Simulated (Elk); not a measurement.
# Optical spectrum of CuI (Marshite), level by level, part 3 of 3

How far do the settings move the optical read-outs of CuI (Marshite)? The cell comes from an older database entry, whose edges can differ from later determinations, mostly by under a per cent.

Elk 11.2.3 (patched build); DFT, LDA, all-electron APW+lo, Dirac cores, scalar-relativistic bands, independent-particle optical response without local fields.

So far. Step 11 (Bootstrap kernel, TB-mBJ): Against “RPA with local fields, TB-mBJ”: ε∞ goes from 4.36 to 4.96 and the main peak, at 7.97 eV before, now lies at 4.65 eV, at about the same cost with the bands' step included (this step alone took 7.4 min, against 7.3 min). Step 12 (Ground state with TB-mBJ and spin-orbit coupling): With TB-mBJ and spin-orbit coupling the gap on the mesh is 2.21 eV, against 0.93 eV in the first ground state.

The database entry behind the starting cell differs from later determinations by our own check (about 0.15 % long (mineral sample)), so it need not match the best structure at ambient conditions.

### 13. Spin-orbit coupling, TB-mBJ

Spin-orbit coupling splits p, d and f bands, most on heavy atoms, and doubles the states to solve for.

This step: DFT, mBJ, all-electron APW+lo, Dirac cores, scalar-relativistic bands with second-variational spin-orbit coupling, independent-particle optical response without local fields (Elk 11.2.3 (patched build)).

Contents of elk.in:

```
tasks
  121

optcomp
  1 1

xctype
  100 208 12

metagga
  .true.

nempty
  12

lorbcnd
  .true.

rgkmax
  7.0

spinorb
  .true.

cmagz
  .true.

swidth
  0.0055124

wplot
  400 100 0
  0.0 0.58799

sppath
  './'

avec
  0.000000000000 5.728704746803 5.728704746803
  5.728704746803 0.000000000000 5.728704746803
  5.728704746803 5.728704746803 0.000000000000

atoms
  2
  'I.in'
  1
  0.000000000000 0.000000000000 0.000000000000   0.000 0.000 0.000
  'Cu.in'
  1
  0.750000000000 0.750000000000 0.750000000000   0.000 0.000 0.000

ngridk
  9 9 9
```

On the command line:

```sh
$ OMP_NUM_THREADS=4 elk
```

Output:

```text
┌─────────────────────────────────┐
│ Elk code version 11.2.3 started │
└─────────────────────────────────┘

Info(readinput): parameters set by metagga option
 lmaxi : 2
 gmaxvr :    16.00000000
 nrmtscf :    3.000000000
 msmgmt : 4
 epspot :    1000000.000
 epsengy :   0.1000000000E-05
 rminall :   0.1000000000E-04

┌────────────────────┐
│ Current task : 121 │
└────────────────────┘

Warning(chksvso): spin-orbit splittings by the second variation are low [figures from our tests cut]: local-orbitals by j (lorbdm 7 and 8, zora) mend levels alone
Info(checkmt): changed muffin-tin radius of species 1 (I) from   2.6000 to   2.5538
Info(checkmt): changed muffin-tin radius of species 2 (Cu) from   2.4000 to   2.3574

Info(dielectric):
 dielectric tensor written to EPSILON_ij.OUT
 optical conductivity written to SIGMA_ij.OUT
 for components
  i = 1, j = 1

┌──────────────────┐
│ Elk code stopped │
└──────────────────┘
```

The job ended after 4.7 s (4 threads of Arm Neoverse V1, shared host; peak memory 0.06 GiB).

Numbers from this step:

| Quantity | Value |
| --- | --- |
| electronic dielectric constant ε∞, mean over x, y and z (by symmetry where fewer were run) | 4.980 |
| main peak of Im epsilon, first axis | 7.627 eV |

TB-mBJ gaps from this build of Elk lie 0.1 to 0.25 eV off published all-electron values in test cases.

The Im ε has structure finer than the step of the table below, so its rows give means over 0.5 eV, whole bins alone (the curve runs from 0 to 16.0 eV). Peaks (eV: height): functional TB-mBJ 4.72: 6.69, 7.88: 8.74, 9.28: 5.41; spin-orbit coupling, TB-mBJ 4.68: 6.55, 7.64: 8.40, 9.40: 4.86.

The runs together. Im ε against photon energy; means over each step:

```
photon energy (eV)  functional TB-mBJ  spin-orbit coupling, TB-mBJ
               0.5             0.0179                       0.0185
               1.0             0.0389                       0.0404
               1.5             0.0694                       0.0733
               2.0              0.149                        0.176
               2.5              0.361                        0.403
               3.0              0.779                        0.799
               3.5               1.61                         1.67
               4.0               2.81                         2.88
               4.5               4.55                         4.65
               5.0               5.44                         5.46
               5.5               3.86                         3.98
               6.0               4.93                         5.03
               6.5               4.88                         4.97
               7.0               5.20                         5.59
               7.5               7.68                         7.54
               8.0               7.76                         6.92
               8.5               4.05                         4.13
               9.0               4.08                         4.12
               9.5               4.55                         4.59
              10.0               3.91                         3.65
              10.5               2.68                         2.67
              11.0               1.88                         1.99
              11.5               1.79                         1.86
              12.0               1.50                         1.49
              12.5               1.60                         1.54
              13.0               1.24                         1.28
              13.5               1.10                         1.09
              14.0              0.996                         1.03
              14.5              0.904                        0.913
              15.0              0.856                        0.842
              15.5              0.671                        0.679
```

Against “functional TB-mBJ”: ε∞ goes from 4.95 to 4.98 and the main peak goes from 7.89 to 7.63 eV, at 4.1 times that run's time with the bands' step included (this step alone took 4.7 s, against 1.6 s).

### 14. Runs side by side

Times include the step that made the bands; memory is that of the last step alone.

Times are for 4 threads of Arm Neoverse V1, shared host. The runs compared:

```
no.                            run  electronic dielectric constant ε∞, mean over x, y and z (by symmetry where fewer were run)     time  memory (GiB)
  1          independent particles                                                                                       7.356     14 s          0.04
  2          RPA with local fields                                                                                       6.708  4.5 min          0.13
  3               bootstrap kernel                                                                                       7.417  4.7 min          0.13
  4                 functional PBE                                                                                       6.879     20 s          0.04
  5              functional TB-mBJ                                                                                       4.949  1.8 min          0.06
  6  RPA with local fields, TB-mBJ                                                                                       4.364    9 min          0.16
  7       bootstrap kernel, TB-mBJ                                                                                       4.955  9.2 min          0.16
  8    spin-orbit coupling, TB-mBJ                                                                                       4.980  7.2 min          0.06
```

### 15. Summary of results

| Quantity | Value |
| --- | --- |
| electronic dielectric constant ε∞, mean over x, y and z (by symmetry where fewer were run) (independent particles) | 7.36 |

ε∞ moves most in “RPA with local fields, TB-mBJ” (-41 %), “functional TB-mBJ” (-33 %) and “bootstrap kernel, TB-mBJ, local fields included” (-33 %). It changes by under 1 % in “bootstrap kernel, local fields included” and “spin-orbit coupling, TB-mBJ, against functional TB-mBJ”. On the mesh the gap is 0.93 eV and the least direct gap 0.93 eV. With PBE the gap on the mesh is 1.10 eV, against 0.93 eV in the first ground state. With TB-mBJ the gap on the mesh is 2.32 eV, against 0.93 eV in the first ground state. With TB-mBJ and spin-orbit coupling the gap on the mesh is 2.21 eV, against 0.93 eV in the first ground state. Across the runs of step 14 the electronic dielectric constant ε∞, mean over x, y and z (by symmetry where fewer were run) runs from 4.36 (RPA with local fields, TB-mBJ) to 7.42 (bootstrap kernel), while the wall time spans a factor of 40. In the base spectrum excitons and phonon-assisted transitions are missing, and so are local fields; LDA gaps are as a rule too small, which pulls the onset down and ε∞ up. Long-range and bootstrap kernels model the attraction of electron and hole only roughly. Spin-orbit coupling is left out of the base run although heavy atoms are present. In the base run the sum runs over mesh points 0.20 Å⁻¹ apart with no interpolation, so peaks are partly noise of the mesh; over so small a direct gap single mesh points weigh heavily, so ε∞, n and their changes from run to run can be far off.

[Machine, clock and banner lines and Python warnings are left out of the logs.]

[Logs are printed without paths, hosts, clocks, repeated set-up lines and the standing remarks that a program may print on its own settings, such as how far it seeks lower states.]

[Hosts, paths, dates, database ids (printed as entryN), source tags and the programs' standing remarks are cut or masked in the printed files.]
